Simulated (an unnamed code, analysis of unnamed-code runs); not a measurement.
# NV in C (Fd-3m): charge-transition levels and formation energies

Charge states of NV in C (Fd-3m), set against the band edges. Model: a cell of 64 host atoms with 1 site emptied and 1 N put on a site of the host.

Calculated with the unnamed code; place-levels on PBE runs: charge-transition levels and formation energies with image-charge correction and potential alignment at the atomic sites.

Experimental background.

“Enhanced Electron Emission Performance and Air‐Surface Stability in ScO‐Terminated Diamond for Thermionic Energy Converters” (2024, pmc:11600692) quotes from earlier work for C, diamond (bulk crystal): band gap (experimental band gap used as input) 5.47 eV [Literature experimental gap used as input, no source or temperature given; indirect gap …].

Most raw output is cut from this account.

## 1. Starting point

The cell holds 63 atoms: 62 C and 1 N. Cell: a = 7.143 Å, b = 7.143 Å, c = 7.143 Å, α = 90.0°, β = 90.0°, γ = 90.0°. It derives from C (space group Fd-3m). Nearest the centre at fractional (0.500, 0.500, 0.500): C60 at 1.55 Å, N16 at 1.55 Å, C38 at 1.55 Å, C23 at 1.55 Å, C42 at 2.53 Å, C44 at 2.53 Å, C28 at 2.53 Å, C27 at 2.53 Å.

The host's dielectric constants go in as inputs: 5.85 for the electrons alone, 5.85 with the ions, from a response run on this crystal (DFPT, PBE) at that run's own cell.

The cell's shortest repeat is 7.1 Å.

## 2. Charge states

A transition level is the Fermi level at which two charge states cost the same, so each charge needs its own total energy, at its own relaxed structure.

Each atom starts 0.05 Å or so off its site in a random direction: a symmetric start keeps its symmetry, and would miss off-centre moves and Jahn–Teller distortions. Forces are taken at the zone centre alone. The cell holds 1 electron more than the neutral one, with a uniform background that keeps it neutral on the whole. The moment is locked at 2 μB to get this spin state; other moments, where tried, are runs of their own.

The sampling was tested on the host first: at the k-points planned (1x1x1 Gamma-centred) its energy lies 0.091 eV an atom from the dense-mesh value, so the final energies take a denser sampling.

One state's input; the others differ in charge, spin, start and seed, and in occupations where the table says so.

qm1_M2.relax_smeared/input.yaml

```yaml
crystal:
  lattice:
    - [7.14312472, 0.0, 0.0]
    - [0.0, 7.14312472, 0.0]
    - [0.0, 0.0, 7.14312472]
  atoms:
    - { symbol: C, position: [0.0, 0.0, 0.0] }
    - { symbol: C, position: [0.0, 0.25, 0.25] }
    - { symbol: C, position: [0.25, 0.0, 0.25] }
    - { symbol: C, position: [0.25, 0.25, 0.0] }
    - { symbol: C, position: [0.125, 0.125, 0.125] }
    - { symbol: C, position: [0.125, 0.375, 0.375] }
    - { symbol: C, position: [0.375, 0.125, 0.375] }
    - { symbol: C, position: [0.375, 0.375, 0.125] }
    - { symbol: C, position: [0.0, 0.0, 0.5] }
    - { symbol: C, position: [0.0, 0.25, 0.75] }
    - { symbol: C, position: [0.25, 0.0, 0.75] }
    - { symbol: C, position: [0.25, 0.25, 0.5] }
    - { symbol: C, position: [0.125, 0.125, 0.625] }
    - { symbol: C, position: [0.125, 0.375, 0.875] }
    - { symbol: C, position: [0.375, 0.125, 0.875] }
    - { symbol: "N", position: [0.375, 0.375, 0.625] }
    - { symbol: C, position: [0.0, 0.5, 0.0] }
    - { symbol: C, position: [0.0, 0.75, 0.25] }
    - { symbol: C, position: [0.25, 0.5, 0.25] }
    - { symbol: C, position: [0.25, 0.75, 0.0] }
    - { symbol: C, position: [0.125, 0.625, 0.125] }
    - { symbol: C, position: [0.125, 0.875, 0.375] }
    - { symbol: C, position: [0.375, 0.625, 0.375] }
    - { symbol: C, position: [0.375, 0.875, 0.125] }
    - { symbol: C, position: [0.0, 0.5, 0.5] }
    - { symbol: C, position: [0.0, 0.75, 0.75] }
    - { symbol: C, position: [0.25, 0.5, 0.75] }
    - { symbol: C, position: [0.25, 0.75, 0.5] }
    - { symbol: C, position: [0.125, 0.625, 0.625] }
    - { symbol: C, position: [0.125, 0.875, 0.875] }
    - { symbol: C, position: [0.375, 0.625, 0.875] }
[... 26 lines left out ...]
    - { symbol: C, position: [0.75, 0.5, 0.75] }
    - { symbol: C, position: [0.75, 0.75, 0.5] }
    - { symbol: C, position: [0.625, 0.625, 0.625] }
    - { symbol: C, position: [0.625, 0.875, 0.875] }
    - { symbol: C, position: [0.875, 0.625, 0.875] }
    - { symbol: C, position: [0.875, 0.875, 0.625] }
  host:
    repeats: [2, 2, 2]
    atoms:
      - { symbol: C, position: [0.0, 0.0, 0.0] }
      - { symbol: C, position: [0.0, 0.5, 0.5] }
      # ... 6 more atoms of the perfect host
total_charge: -1
basis:
  ecutwfc: 420
  xc_grid: 2
hamiltonian:
  xc: pbe
kpoints:
  mp_grid: { grid: [1, 1, 1] }
magnetization:
  spin_polarized: true
  initial_magnetization: 2
  spin_locking: { lock_magnetization: hard }
scf:
  occupations: { method: fermi_dirac, width: 0.01 }
  max_iter: 80
output:
  forces: true
  charged_corrections:
    epsilon: 5.85
    static_epsilon: 5.85
    defect_position: [0.5, 0.5, 0.5]
relax:
  f_tol: 0.01
  max_steps: 80
  random_displacement: { amplitude: 0.05, seed: 5526 }
checkpoint:
  write: "../qm1_M2.relax_smeared.run"
  compress: false
  write_wavefunctions: true
  write_every: 100000
```

Launch:

```
> dft run input.yaml --threads 4 --pin off --max-ram 8478MiB --backend cpu --events-out ev --progress --plain --runs-dir out
```

Defect states can disperse in a cell of this size, so the energy is taken again at a 2×2×2 shifted mesh, on the relaxed structure.

The run of this state that the levels use, under PBE:

qm1_M2.point/input.yaml

```yaml
crystal:
  checkpoint: "../qm1_M2.relax_smeared.run"
  host: checkpoint
total_charge: -1
basis:
  ecutwfc: 420
  xc_grid: 2
hamiltonian:
  xc: pbe
kpoints:
  mp_grid: { grid: [2, 2, 2], shift: [0.5, 0.5, 0.5] }
magnetization:
  spin_polarized: true
  initial_magnetization: 2
  spin_locking: { lock_magnetization: hard }
scf:
  occupations: { method: fermi_dirac, width: 0.01 }
  max_iter: 80
output:
  forces: true
  eigenvalues: true
  charged_corrections:
    epsilon: 5.85
    static_epsilon: 5.85
    defect_position: [0.5, 0.5, 0.5]
  eigenstates: { localisation: true }
  populations: true
  efg: {}
  band_densities: [{ bands: [v1, v1] }, { bands: [c1, c1] }]
  write_density: true
  write_potential: true
  volumetric_format: npy
checkpoint:
  read: "../qm1_M2.relax_smeared.run"
  write: "../qm1_M2.point.run"
  compress: false
  write_wavefunctions: false
  write_every: 100000
```

Relaxations under PBE at the zone centre alone; times on 4 threads of Arm Neoverse V2, shared host:

| charge | moment (μB) | occupations | outcome | steps | largest displacement against the far atoms (Å) | time |
| --- | --- | --- | --- | --- | --- | --- |
| −1 | 2 | fermi-dirac | converged | 6 | 0.16 | 21 s |
| 0 | 1 | fermi-dirac | converged | 7 | 0.14 | 39 s |
| +1 | 0 | fermi-dirac | converged | 6 | 0.14 | 16 s |

Single points under PBE at a 2×2×2 shifted mesh; times on 4 threads of Arm Neoverse V2, shared host:

| charge | moment (μB) | occupations | outcome | time |
| --- | --- | --- | --- | --- |
| −1 | 2 | fermi-dirac | converged | 25 s |
| 0 | 1 | fermi-dirac | converged | 56 s |
| +1 | 0 | fermi-dirac | converged | 18 s |

Distances (Å) from the ideal centre to the nearest atoms after relaxation with PBE:

| charge | moment (μB) | 1. | 2. | 3. | 4. | 5. | 6. |
| --- | --- | --- | --- | --- | --- | --- | --- |
| −1 | 2 | C 1.67 | C 1.67 | C 1.67 | N 1.70 | C 2.50 | C 2.50 |
| 0 | 1 | C 1.66 | C 1.68 | C 1.68 | N 1.68 | C 2.49 | C 2.49 |
| +1 | 0 | C 1.68 | C 1.68 | N 1.68 | C 1.69 | C 2.48 | C 2.48 |

## 3. Placing the levels, PBE

A charged cell interacts with its images and the background, and its potential has another zero than the host's. place-levels removes the first by a point-charge model, screened by the static dielectric constant since the ions have relaxed around the charge, and the second by comparing potentials at atoms far from the defect.

The host is a run of the defect-free crystal in the same cutoffs, grids and k-points, so that basis and sampling errors cancel in part in the differences. The host is run in a cell of 8 atoms on a matching mesh. Its band edges are searched through the zone by a band path, so the gap is smaller than, or equal to, that on the mesh. Chemical potentials are energies per atom of C (diamond) and N (N2 molecule), run with the same functional and cutoff. Carbon is taken as diamond, which semilocal functionals can put about 0.1 eV an atom over graphite.

levels.point.yaml

```yaml
host:
  run: host.point.run
states: [qm1_M2.point.run, q0_M1.point.run, qp1.point.run]
geometry_from:
  qm1_M2.point.run: qm1_M2.relax_smeared.run
  q0_M1.point.run: q0_M1.relax_smeared.run
  qp1.point.run: qp1.relax_smeared.run
chemical_potentials:
  C:
    energy: -250.807873
    dataset: <sha256 of the dataset>
  "N":
    energy: -384.012968
    dataset: "<sha256 of the dataset>"
epsilon: 5.85
static_epsilon: 5.85
vertical:
  - { from: qm1_M2.point.run, to: qm1_M2.point_neutral.run }
  - { from: qp1.point.run, to: qp1.point_neutral.run }
```

Launch:

```
> dft place-levels levels.point.yaml -- --threads 4 --pin off --max-ram 8478MiB
```

Elapsed: 0.33 s, on 4 threads of Arm Neoverse V2, shared host.

Levels between the charges placed, in eV above the valence top:

|  | gap (eV) | (+1/0) | (0/−1) |
| --- | --- | --- | --- |
| PBE | 4.13 | 0.74 | 2.02 |

Corrections by state:

| charge | moment (μB) | image terms and alignment (eV) | band filling (eV) | ε used | over the lowest of its charge, as the program ranks them, band filling apart (eV) |
| --- | --- | --- | --- | --- | --- |
| +1 | 0.0 | -0.034 | - | 5.85 | 0.000 |
| 0 | 1.0 | 0.000 | - | - | 0.000 |
| −1 | 2.0 | 0.749 | - | 5.85 | 0.000 |

The charged structures listed were also run neutral, and place-levels reads from each pair, by the potential or the spins, how wide the charge is by which they differ; that can be the carrier of either run.

| charge | rms radius (Å) | spread where it is widest against the cell (Å) | wide from (Å) | reading |
| --- | --- | --- | --- | --- |
| +1 | 2.7 | 1.58 | 1.24 | wide |
| −1 | 2.5 | 1.42 | 1.24 | wide |

The neutral runs of these pairs need not share the spin of the lowest neutral state, and very wide values only mean spread over the cell.

From the program's caveats on the states, each cut to its opening words:

- charge +1: it parts from the run at its places by a charge that spreads by about 1.6 Å along one vector (1.2 Å or more is wide), by its potential at epsilon 5.85, taken [...]
- charge −1 (2 μB): it parts from the run at its places by a charge that spreads by about 1.4 Å along one vector (1.2 Å or more is wide), by its potential at epsilon 5.85, taken [...]

Chemical potentials of the elements' reference phases, run alike. Formation energy by charge state (elemental references; gap 4.13 eV):

| charge | at valence top (eV) | at conduction bottom (eV) | correction included (eV) |
| --- | --- | --- | --- |
| +1 | 5.33 | 9.45 | -0.03 |
| 0 | 6.06 | 6.06 | 0.00 |
| −1 | 8.09 | 3.96 | 0.75 |

| Fermi level (eV) | lowest formation energy (eV) |
| --- | --- |
| 0.00 | 5.33 |
| 0.37 | 5.70 |
| 0.75 | 6.06 |
| 1.12 | 6.06 |
| 1.50 | 6.06 |
| 1.87 | 6.06 |
| 2.25 | 5.83 |
| 2.63 | 5.46 |
| 3.00 | 5.08 |
| 3.38 | 4.71 |
| 3.75 | 4.33 |
| 4.13 | 3.96 |

## 4. The same at the relaxations' own k-points

The relaxations' own energies give the levels at their sampling, for comparison.

levels.relax_mesh.yaml

```yaml
host:
  run: host.relax.run
states: [qm1_M2.relax_smeared.run, q0_M1.relax_smeared.run, qp1.relax_smeared.run]
chemical_potentials:
  C:
    energy: -250.807873
    dataset: <sha256 of the dataset>
  "N":
    energy: -384.012968
    dataset: "<sha256 of the dataset>"
```

Launch:

```
> dft place-levels levels.relax_mesh.yaml -- --threads 4 --pin off --max-ram 8478MiB
```

Wall time 0.12 s (4 threads).

Levels between neighbouring charges, in eV above the valence top:

|  | gap (eV) | (+1/0) | (0/−1) |
| --- | --- | --- | --- |
| the zone centre alone | 4.11 | 1.26 | 2.26 |
| a 2×2×2 shifted mesh | 4.13 | 0.74 | 2.02 |

Going from the zone centre alone to a 2×2×2 shifted mesh moves the levels that carry no band-filling term by up to 0.52 eV and formation energies against the elements by up to 1.63 eV.

## 5. Summary of results

```yaml
gap_of_the_host: 4.13 eV (PBE)
level_plus_1_over_0: 0.74 eV above the valence top
level_0_minus_1: 2.02 eV above the valence top
lowest_of_the_charges_placed_just_above_the_valence_top_0p02_ev: +1
lowest_of_the_charges_placed_just_below_the_conduction_bottom_0p02_ev: −1
lowest_formation_energy_at_mid_gap_of_the_charges_run_elemental_references: 6.02 eV
```

**Reading.** Of the charges placed (−1, 0 and +1), the lowest changes at 0.74 eV (+1/0) and 2.02 eV (0/−1) above the valence top, in a gap of 4.13 eV. Charges above +1 and below −1 were not placed, so these runs say nothing of levels that involve them. States placed: +1 at 0 μB; 0 at 1 μB; −1 at 2 μB. Other spin states or structures, where not listed, weren't placed. N is taken at its element; compounds, which aren't counted here, bound the chemical potentials and would shift these formation energies. Going from the zone centre alone to a 2×2×2 shifted mesh moves the levels that carry no band-filling term by up to 0.52 eV and formation energies against the elements by up to 1.63 eV. Charge +1 ran without spin polarisation alone, with filled and empty levels under 1 eV apart; a triplet, if lower, would move its levels. Limits: the images are only 7.1 Å apart; PBE makes the gap too small and tends to spread out bound carriers; where a gas molecule sets a chemical potential or the host's formation energy, its binding is uncorrected; force components of up to 0.40 eV/Å remain in a run at the final settings.

Calculation against experiment:

```
                             quantity  measured              PBE
band gap (least gap of the host) (eV)      5.47  4.13 (-1.34 eV)
```

Measured values from pmc:11600692 (2024).

How well it matches: The band gap is off by -1.34 eV: a clear miss. Local and semilocal functionals usually give gaps below the measured ones. Zero-point and thermal motion shift the measured gap.

[Logs are printed without paths, hosts, clocks, repeated set-up lines and the standing remarks that a program may print on its own settings, such as how far it seeks lower states.]

[Hosts, paths, dates, database ids (printed as entryN), source tags and the programs' standing remarks are cut or masked in the printed files.]

[Where a table of states has a column of steps, it counts the stored structures, which are thinned; the runs took as many ionic steps or more.]

[A defect's name tells the site on which it was built; relaxed atoms can leave that site.]

[For some hosts the program warned that the k-mesh of the response run may be too coarse for force constants and the static dielectric constant; such warnings are not shown here.]
